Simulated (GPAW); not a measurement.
# The (100) face of fcc Pb (6-atom slab): surface electronic structure

Wanted: the bands by layer, the work function or ionisation potential, and valence spectra of the (100) face of fcc Pb (6-atom slab). Spin–orbit coupling is left out of the bands unless a step names it.

Main program and level: GPAW 26.7.0; DFT, PBEsol, PAW datasets of GPAW, plane waves, scalar-relativistic.

Report form: the programs' logs are mostly left out.

## 1. Starting point

It takes space group Fm-3m (No. 225, cubic). The conventional cell has a = 4.950 Å, b = 4.950 Å, c = 4.950 Å, α = 90.00°, β = 90.00°, γ = 90.00°. Nearest to Pb lie 12 Pb at 3.50 Å.

As a file:

```cif
data_structure
_symmetry_space_group_name_H-M 'P 1'
_symmetry_Int_Tables_number 1
_cell_length_a 3.5002
_cell_length_b 3.5002
_cell_length_c 3.5002
_cell_angle_alpha 60.000
_cell_angle_beta 60.000
_cell_angle_gamma 60.000
_cell_volume 30.32
loop_
_atom_site_label
_atom_site_type_symbol
_atom_site_fract_x
_atom_site_fract_y
_atom_site_fract_z
_atom_site_occupancy
Pb1 Pb 0.00000 0.00000 0.00000 1
```

## 2. The crystal that the slab is cut from

The crystal itself, as given and without relaxation, is the reference for what the surface changes.

Input file run.py:

```python
import json
import numpy as np
from ase import Atoms
from ase.parallel import paropen
from gpaw import GPAW, PW, FermiDirac, Mixer, MixerDif, setup_paths

setup_paths.insert(0, '.')
atoms = Atoms(['Pb'],
              cell=[[0.0, 2.47502, 2.47502], [2.47502, 0.0, 2.47502], [2.47502, 2.47502, 0.0]],
              scaled_positions=[[0.0, 0.0, 0.0]],
              pbc=(True, True, True))
params = dict(mode=PW(420),
              xc='PBEsol',
              kpts={'size': (8, 8, 8), 'gamma': True},
              occupations=FermiDirac(0.05),
              nbands=-4,
              maxiter=200,
              txt='gs.txt')
atoms.calc = calc = GPAW(**params)
atoms.get_potential_energy()
ef = calc.get_fermi_level()
nk, ns = len(calc.get_ibz_k_points()), calc.get_number_of_spins()
out = dict(free=atoms.get_potential_energy(force_consistent=True), ef=ef, nel=calc.get_number_of_electrons(), cell=atoms.cell[:], frac=atoms.get_scaled_positions(wrap=False),
           eig=[[calc.get_eigenvalues(k, s) for k in range(nk)] for s in range(ns)], forces=atoms.get_forces(apply_constraint=False))
with paropen('out.json', 'w') as f:
    json.dump(out, f, default=lambda a: a.tolist())
```

On the command line:

```
gpaw-setup -f PBEsol Pb > setup.log
OMP_NUM_THREADS=1 mpirun -n 4 gpaw python run.py > run.log
```

Elapsed: 3.7 s, on 4 MPI ranks of Intel Xeon 6975P-C (Granite Rapids), shared host.

This step gave:

- free energy: -4.212 eV
- Fermi energy: 7.400 eV

## 3. Relaxation

System of this step: Pb. The cell holds 6 atoms: 6 Pb. Its edges and angles: a = 3.500 Å, b = 4.950 Å, c = 26.375 Å, α = 90.0°, β = 90.0°, γ = 135.0°. It derives from Pb. How the cell was made: stoichiometric; both faces alike. Regions: L1, 1 atom (1 Pb); L2, 1 atom (1 Pb); L3, 1 atom (1 Pb); mid, 1 atom (1 Pb); rest, 2 atoms (2 Pb). Vacuum lies along c.

The cut or typed positions aren't at rest, and spectra shift with geometry, so the relaxation comes first. 2 atoms are held to stand for the bulk.

Input file run.py:

```python
import json
import numpy as np
from ase import Atoms
from ase.parallel import paropen
from gpaw import GPAW, PW, FermiDirac, Mixer, MixerDif, setup_paths
from ase.constraints import FixAtoms
from ase.optimize import BFGS

setup_paths.insert(0, '.')
atoms = Atoms(['Pb', 'Pb', 'Pb', 'Pb', 'Pb', 'Pb'],
              cell=[[3.500207, 0.0, 0.0], [-3.500207, 3.500207, 0.0], [0.0, 0.0, 26.3751]],
              scaled_positions=[[1.0, 1.0, 0.734598], [1.0, 0.5, 0.640759], [1.0, 1.0, 0.54692], [1.0, 0.5, 0.45308], [1.0, 1.0, 0.359241], [1.0, 0.5, 0.265402]],
              pbc=(True, True, True))
params = dict(mode=PW(420),
              xc='PBEsol',
              kpts={'size': (12, 12, 1), 'gamma': True},
              occupations=FermiDirac(0.05),
              nbands=-8,
              maxiter=200,
              txt='gs.txt',
              mixer=Mixer(0.05, 8, 80))
atoms.set_constraint(FixAtoms([2, 3]))
atoms.calc = calc = GPAW(**params)
opt = BFGS(atoms, trajectory='relax.traj', logfile='relax.log')
done = opt.run(fmax=0.03, steps=45)
atoms.get_potential_energy()
ef = calc.get_fermi_level()
nk, ns = len(calc.get_ibz_k_points()), calc.get_number_of_spins()
out = dict(free=atoms.get_potential_energy(force_consistent=True), ef=ef, nel=calc.get_number_of_electrons(), cell=atoms.cell[:], frac=atoms.get_scaled_positions(wrap=False),
           eig=[[calc.get_eigenvalues(k, s) for k in range(nk)] for s in range(ns)], forces=atoms.get_forces(apply_constraint=False), done=bool(done))
out['v'] = calc.get_electrostatic_potential().mean(axis=(0, 1))
with paropen('out.json', 'w') as f:
    json.dump(out, f, default=lambda a: a.tolist())
```

Wall time 13 min (4 MPI ranks); 50 min of CPU time.

Relaxation path:

| step | energy less that of the first step (eV) | largest force (eV/Å) |
| --- | --- | --- |
| 1 | 0.0000 | 0.3380 |
| 2 | -0.0054 | 0.3276 |
| 3 | -0.0081 | 0.5881 |
| 4 | -0.0752 | 0.1616 |
| 5 | -0.0868 | 0.0861 |
| 6 | -0.0881 | 0.0569 |
| 7 | -0.0882 | 0.0408 |
| 8 | -0.0880 | 0.0425 |
| 9 | -0.0882 | 0.0462 |
| 10 | -0.0901 | 0.0453 |
| 11 | -0.0681 | 0.2926 |
| 12 | -0.0944 | 0.0603 |
| 13 | -0.0952 | 0.0408 |
| 14 | -0.0959 | 0.0096 |

The atoms that moved most (Å):

| atom | dx | dy | dz | length |
| --- | --- | --- | --- | --- |
| Pb1 | 0.000 | 0.000 | -0.196 | 0.196 |
| Pb6 | 0.000 | 0.000 | 0.195 | 0.195 |
| Pb2 | 0.000 | 0.000 | 0.042 | 0.042 |
| Pb5 | 0.000 | 0.000 | -0.042 | 0.042 |

Final coordinates:

```xyz
6
Lattice="3.5002 0.0000 0.0000 -3.5002 3.5002 0.0000 0.0000 0.0000 26.3751" Properties=species:S:1:pos:R:3
Pb    0.0000    3.5002   19.1795
Pb    1.7501    1.7501   16.9420
Pb    0.0000    3.5002   14.4251
Pb    1.7501    1.7501   11.9500
Pb    0.0000    3.5002    9.4335
Pb    1.7501    1.7501    7.1955
```

This step gave:

| Item | Value |
| --- | --- |
| free energy | -24.52 eV |
| Fermi energy | 2.530 eV |
| work function, upper face | 3.856 eV |
| work function, lower face | 3.856 eV |

The relaxation ends 16 meV an atom lower, with a reported largest force of 0.0096 eV/Å.

## 4. Bands by layer

This is the main run. States are solved along the surface zone's path and weighed by where they lie along the normal, since photoemission sees the top layers.

Input file run.py:

```python
import json
import numpy as np
from ase import Atoms
from ase.parallel import paropen
from gpaw import GPAW, PW, FermiDirac, Mixer, MixerDif, setup_paths

setup_paths.insert(0, '.')
atoms = Atoms(['Pb', 'Pb', 'Pb', 'Pb', 'Pb', 'Pb'],
              cell=[[3.500207, 0.0, 0.0], [-3.500207, 3.500207, 0.0], [0.0, 0.0, 26.3751]],
              scaled_positions=[[1.0, 1.0, 0.727182], [1.0, 0.5, 0.642349], [1.0, 1.0, 0.54692], [1.0, 0.5, 0.45308], [1.0, 1.0, 0.357665], [1.0, 0.5, 0.272812]],
              pbc=(True, True, True))
params = dict(mode=PW(420),
              xc='PBEsol',
              kpts={'size': (16, 16, 1), 'gamma': True},
              occupations=FermiDirac(0.05),
              nbands=-11,
              maxiter=200,
              txt='gs.txt',
              mixer=Mixer(0.05, 8, 80))
atoms.calc = calc = GPAW(**params)
atoms.get_potential_energy()
ef = calc.get_fermi_level()
nk, ns = len(calc.get_ibz_k_points()), calc.get_number_of_spins()
out = dict(free=atoms.get_potential_energy(force_consistent=True), ef=ef, nel=calc.get_number_of_electrons(), cell=atoms.cell[:], frac=atoms.get_scaled_positions(wrap=False),
           eig=[[calc.get_eigenvalues(k, s) for k in range(nk)] for s in range(ns)], forces=atoms.get_forces(apply_constraint=False))
out['v'] = calc.get_electrostatic_potential().mean(axis=(0, 1))
out['site_potential'] = calc.get_atomic_electrostatic_potentials()
dos = calc.dos(shift_fermi_level=False)
e = ef + np.arange(-30, 12, 0.05)
out['e'], out['dos'] = e - ef, dos.raw_dos(e, width=0.15)
kpts = [[0.5, 0.0, 0.0], [0.458333, 0.0, 0.0], [0.416667, 0.0, 0.0], [0.375, 0.0, 0.0], ..., [0.027778, 0.027778, 0.0]]  # list cut here
bands = calc.fixed_density(kpts=kpts, symmetry='off', txt='bands.txt', convergence={'bands': -2})
out['band_e'] = [[bands.get_eigenvalues(k, s) for k in range(len(kpts))] for s in range(ns)]
bands.write('bands.gpw', mode='all')
with paropen('out.json', 'w') as f:
    json.dump(out, f, default=lambda a: a.tolist())
```

Run time: 4.2 min. Hardware: 4 MPI ranks; 17 min of CPU time.

Numbers from this step:

| Quantity | Value |
| --- | --- |
| free energy | -24.56 eV |
| work function, upper face | 3.861 eV |
| work function, lower face | 3.861 eV |
| DOS at the Fermi level | 2.221 states/eV/cell |

A(k,E), total over k along the path and E. Zero: Fermi level.

Values in eV⁻¹, 12 rows by 16 columns, each cell a mean:
```
2.90 1.61 2.07 2.74 1.57 1.10 0.99 1.09 1.41 1.80 2.91 2.31 2.31 1.57 1.10 0.99
3.44 1.85 2.06 1.52 1.12 1.25 1.10 1.17 2.10 2.39 2.40 1.86 1.36 1.12 1.25 1.10
1.82 2.38 2.39 1.04 0.82 1.28 0.48 0.27 2.03 2.30 0.86 1.57 1.11 0.82 1.28 0.48
1.74 3.14 2.95 0.81 0.68 1.31 1.05 0.70 1.71 2.55 1.06 1.58 0.96 0.68 1.31 1.05
2.54 3.68 1.91 0.72 0.71 1.74 1.26 1.61 1.48 2.44 1.62 1.91 0.81 0.71 1.74 1.26
2.63 1.39 0.43 0.94 0.93 1.54 1.54 1.40 2.36 2.47 2.30 1.61 0.94 0.93 1.54 1.54
1.89 0.30 0.12 0.18 0.23 0.51 1.87 1.84 1.15 0.49 1.74 0.34 0.18 0.23 0.51 1.87
0.31 0.13 0.08 0.07 0.07 0.11 1.19 1.40 0.22 0.15 0.23 0.11 0.07 0.07 0.11 1.19
0.22 0.12 0.07 0.06 0.05 0.07 0.17 0.18 0.11 0.12 0.12 0.08 0.06 0.05 0.07 0.17
0.55 0.24 0.13 0.08 0.08 0.10 0.08 0.08 0.14 0.20 0.13 0.12 0.09 0.08 0.10 0.08
4.40 1.87 0.97 0.58 0.50 0.58 0.11 0.09 0.78 1.36 0.37 0.79 0.58 0.50 0.58 0.11
1.76 1.55 1.08 0.91 0.87 1.33 0.75 0.43 2.10 2.15 2.79 1.36 0.93 0.87 1.33 0.75
```
Columns: k along the path (Å⁻¹) from 0 to 5.07 (not evenly spaced); rows upwards: E (eV) from -7.7 to 1.82.

A(k,E), top over k along the path and E. Zero: Fermi level.

Ten even steps from '0' (0.01 eV⁻¹) to '9' (2.19 eV⁻¹), each cell a mean:
```
342222433110101222332344231101
543224301122221212664332011222
742323201211121233443312012111
422323122211101233312121222110
224333201121000144201222011100
332352100211000133102211002110
125662100212101145212131002120
136532222231121223321232222211
354421000131222124321310001312
243101100122111344543211001221
541000111013333321332101110233
420000000012333200132000000123
100000000002212100000000000022
000000000000221000000000000002
000000000000000000000000000000
000000000000000000000000000000
000000000000000000000000000000
000000000000000000000000000000
321000000000000000000000000000
974211000100000023100110001000
242221111121000233413211111210
031112101123001411462221011230
```
Columns: k along the path (Å⁻¹) from 0 to 5.07 (not evenly spaced); rows upwards: E (eV) from -7.7 to 1.82.

A(k,E), middle over k along the path and E. Zero: Fermi level.

Values in eV⁻¹, 12 rows by 16 columns, each cell a mean:
```
0.98 0.41 0.85 1.01 0.54 0.34 0.30 0.36 0.39 0.44 0.88 0.63 0.80 0.54 0.34 0.30
1.00 0.59 0.76 0.42 0.35 0.46 0.39 0.42 0.70 0.79 0.83 0.58 0.47 0.35 0.46 0.39
0.67 0.82 0.70 0.26 0.20 0.43 0.17 0.09 0.73 0.81 0.31 0.56 0.26 0.20 0.43 0.17
0.71 0.92 0.73 0.20 0.16 0.35 0.35 0.26 0.47 0.78 0.34 0.43 0.22 0.16 0.35 0.35
1.04 1.40 0.81 0.20 0.17 0.52 0.43 0.57 0.47 0.80 0.49 0.62 0.24 0.17 0.52 0.43
0.71 0.48 0.18 0.39 0.38 0.60 0.38 0.28 0.80 0.91 0.64 0.63 0.39 0.38 0.60 0.38
0.68 0.11 0.04 0.07 0.09 0.19 0.59 0.55 0.47 0.20 0.77 0.12 0.07 0.09 0.19 0.59
0.11 0.04 0.03 0.02 0.02 0.04 0.54 0.67 0.09 0.05 0.09 0.04 0.02 0.02 0.04 0.54
0.07 0.04 0.02 0.02 0.02 0.02 0.06 0.07 0.04 0.04 0.04 0.03 0.02 0.02 0.02 0.06
0.17 0.07 0.04 0.03 0.03 0.03 0.03 0.03 0.04 0.06 0.04 0.04 0.03 0.03 0.03 0.03
1.45 0.53 0.35 0.22 0.19 0.21 0.03 0.03 0.22 0.37 0.11 0.28 0.22 0.19 0.21 0.03
0.61 0.59 0.19 0.26 0.27 0.31 0.16 0.13 0.67 0.81 0.89 0.29 0.26 0.27 0.31 0.16
```
Columns: k along the path (Å⁻¹) from 0 to 5.07 (not evenly spaced); rows upwards: E (eV) from -7.7 to 1.82.

Peaks of A(k,E) at the labelled points: for each region the eleven nearest the zero at most, each over 6 % of that point's highest, and the highest may be left out; weight and spread sum the levels within three half widths or 0.3 eV, so near peaks share levels. Peaks of the spectral function, the first 40 of 72 rows:

| point | weight on | E (eV) | A (1/eV) | weight near the peak | rms spread of levels (eV) |
| --- | --- | --- | --- | --- | --- |
| (½,0) | total | -6.6 | 8.788 | 6 | 0.062 |
| (½,0) | total | -3.22 | 4.069 | 4 | 0.189 |
| (½,0) | total | -2.88 | 4.141 | 4 | 0.189 |
| (½,0) | total | -1.98 | 3.553 | 2 | 0 |
| (½,0) | total | -0.6 | 3.536 | 2 | 0 |
| (½,0) | total | 0.46 | 4.548 | 4 | 0.171 |
| (½,0) | total | 0.78 | 5.171 | 6 | 0.262 |
| (½,0) | total | 1.02 | 4.804 | 6 | 0.262 |
| (½,0) | total | 1.66 | 2.201 | 3 | 0.284 |
| (½,0) | top | -6.58 | 2.902 | 1.998 | 0.064 |
| (½,0) | top | -3.2 | 1.254 | 1.444 | 0.183 |
| (½,0) | top | -2.88 | 1.693 | 1.444 | 0.183 |
| (½,0) | top | -1.98 | 0.985 | 0.535 | 0 |
| (½,0) | top | -0.6 | 0.963 | 0.533 | 0 |
| (½,0) | top | 0.8 | 2.057 | 2.159 | 0.24 |
| (½,0) | top | 1.02 | 1.884 | 2.159 | 0.24 |
| (½,0) | top | 1.64 | 0.705 | 1.086 | 0.269 |
| (½,0) | middle | -6.62 | 3.053 | 2.003 | 0.047 |
| (½,0) | middle | -3.24 | 1.584 | 1.113 | 0.146 |
| (½,0) | middle | -1.98 | 1.581 | 0.928 | 0 |
| (½,0) | middle | -0.6 | 1.608 | 0.932 | 0 |
| (½,0) | middle | 0.44 | 1.883 | 1.26 | 0.132 |
| (½,0) | middle | 1.04 | 1.041 | 0.652 | 0.142 |
| (½,0) | middle | 1.66 | 0.795 | 0.829 | 0.301 |
| Γ | total | -7.02 | 1.668 | 1 | 0 |
| Γ | total | -2.74 | 1.654 | 1 | 0 |
| Γ | total | -1.36 | 1.68 | 1 | 0 |
| Γ | total | 0.38 | 1.736 | 1 | 0 |
| Γ | top | -7.02 | 0.516 | 0.304 | 0 |
| Γ | top | -2.74 | 0.485 | 0.29 | 0 |
| Γ | top | -1.36 | 0.67 | 0.403 | 0 |
| Γ | top | 0.38 | 0.61 | 0.353 | 0 |
| Γ | middle | -7.02 | 0.636 | 0.392 | 0 |
| Γ | middle | -2.74 | 0.683 | 0.42 | 0 |
| Γ | middle | -1.36 | 0.338 | 0.193 | 0 |
| Γ | middle | 0.38 | 0.506 | 0.291 | 0 |
| (0,½) | total | -3.94 | 3.342 | 2 | 0 |
| (0,½) | total | -2.96 | 3.391 | 2 | 0 |
| (0,½) | total | -1.66 | 3.304 | 2 | 0 |
| (0,½) | total | 1.02 | 3.252 | 2 | 0 |

The planar mean, electrostatic potential oscillates, so the rows of the table below give means over windows of 2.43 Å about each position, cut where the curve ends. Its maxima inside the range that stand out by 2 % of the span (Å: eV): 8.3: -1.28, 10.7: 0.296, 13.2: 0.0756, 15.7: 0.298, 18.0: -1.28. Its minima: 7.2: -18.3, 9.4: -18.3, 11.9: -18.4, 14.5: -18.4, 17.0: -18.3, 19.2: -18.3.

From the Fermi level. Planar mean, electrostatic potential against z; means over each step:

| z (Å) | planar mean, electrostatic potential (eV) |
| --- | --- |
| 1.22 | 3.86 |
| 3.65 | 3.84 |
| 6.08 | -2.83 |
| 8.51 | -9.21 |
| 10.94 | -7.01 |
| 13.37 | -7.33 |
| 15.80 | -6.92 |
| 18.23 | -9.24 |
| 20.66 | 0.241 |
| 23.09 | 3.85 |
| 25.52 | 3.86 |

The DOS has structure finer than the step of the table below, so its rows give means over 1 eV, whole bins alone (the curve runs from -18.6 to 1.3 eV). Peaks (eV: height): -16.9: 131.

Table of DOS by E, zero at the Fermi level; means over each step:

| E (eV) | DOS (states/eV/cell) |
| --- | --- |
| -18 | 0.00215 |
| -17 | 59.7 |
| -16 | 0.301 |
| -15 | 0 |
| -14 | 0 |
| -13 | 0 |
| -12 | 0.109 |
| -11 | 1.00 |
| -10 | 1.52 |
| -9 | 2.18 |
| -8 | 3.47 |
| -7 | 3.66 |
| -6 | 0.0533 |
| -5 | 0 |
| -4 | 0.523 |
| -3 | 2.71 |
| -2 | 4.14 |
| -1 | 3.07 |
| 0 | 3.25 |

Electrostatic potential energy averaged over the atom's compensation charge by atom:

| atom | electrostatic potential energy averaged over the atom's compensation charge (eV) |
| --- | --- |
| Pb1 | -121 |
| Pb2 | -121 |
| Pb3 | -121 |
| Pb4 | -121 |
| Pb5 | -121 |
| Pb6 | -121 |

States with weight above 0.08 nearest the zero at (½,0) of the zone, within the window kept, -8.0 to 1.8 eV (levels that the program groups as degenerate share a row):

| E (eV) | weight, total | weight, top | weight, middle |
| --- | --- | --- | --- |
| -6.62 | 2.00 | 0.58 | 0.83 |
| -6.51 | 2.00 | 0.87 | 0.25 |
| -3.25 | 2.00 | 0.55 | 0.91 |
| -2.87 | 2.00 | 0.90 | 0.20 |
| -1.98 | 2.00 | 0.54 | 0.93 |
| -0.59 | 2.00 | 0.53 | 0.93 |
| 0.43 | 2.00 | 0.48 | 1.03 |
| 0.77 | 2.00 | 0.89 | 0.23 |
| 1.07 | 2.00 | 0.79 | 0.42 |
| 1.67 | 1.00 | 0.30 | 0.41 |

States with weight above 0.08 nearest the zero at Γ of the zone, within the window kept, -8.0 to 1.8 eV (levels that the program groups as degenerate share a row):

| E (eV) | weight, total | weight, top | weight, middle |
| --- | --- | --- | --- |
| -8.00 | 1.00 | 0.43 | 0.13 |
| -7.02 | 1.00 | 0.30 | 0.39 |
| -2.74 | 1.00 | 0.29 | 0.42 |
| -1.35 | 1.00 | 0.40 | 0.19 |
| 0.37 | 1.00 | 0.35 | 0.29 |

States with weight above 0.08 nearest the zero at (0,½) of the zone, within the window kept, -8.0 to 1.8 eV (levels that the program groups as degenerate share a row):

| E (eV) | weight, total | weight, top | weight, middle |
| --- | --- | --- | --- |
| -3.94 | 2.00 | 0.50 | 1.01 |
| -2.97 | 2.00 | 0.88 | 0.25 |
| -1.66 | 2.00 | 0.62 | 0.77 |
| 1.03 | 2.00 | 0.63 | 0.73 |

States with weight above 0.08 nearest the zero at (½,½) of the zone, within the window kept, -8.0 to 1.8 eV (levels that the program groups as degenerate share a row):

| E (eV) | weight, total | weight, top | weight, middle |
| --- | --- | --- | --- |
| -3.94 | 2.00 | 0.50 | 1.01 |
| -2.97 | 2.00 | 0.88 | 0.25 |
| -1.66 | 2.00 | 0.62 | 0.77 |
| 1.03 | 2.00 | 0.63 | 0.73 |

The largest force component on a free atom is 0.055 eV/Å, a little over the usual target of 0.03 eV/Å.

## 5. Results

| Quantity | Value |
| --- | --- |
| work function | 3.86 eV |

What this shows: The Fermi level of the (100) face of fcc Pb (6-atom slab) lies 3.86 eV below the vacuum. No level with weight over 0.3 between −3.0 and 1.8 eV at the labelled points has over 36 % of its weight in the top region and under 6 % in the middle, the test used here for a surface state; levels near these limits can still be surface states of a thicker slab. Small or evenly spaced maxima in the DOS and spectra can be ripples of the k-mesh or the slab's few quantum-well levels. Spin–orbit coupling is left out, which matters for the heavy atoms here. The slab's own atoms span 12.0 Å, so bulk bands appear as a few quantum-well levels, and states of the two faces can mix.

[Logs are printed without paths, hosts, clocks, repeated set-up lines and the standing remarks that a program may print on its own settings, such as how far it seeks lower states.]

[Hosts, paths, dates, database ids (printed as entryN), source tags and the programs' standing remarks are cut or masked in the printed files.]

[Maps of the electrostatic potential energy from the unnamed code leave out the sawtooth potential of an applied field or a dipole correction, so their vacuum need not be flat; work functions include it.]
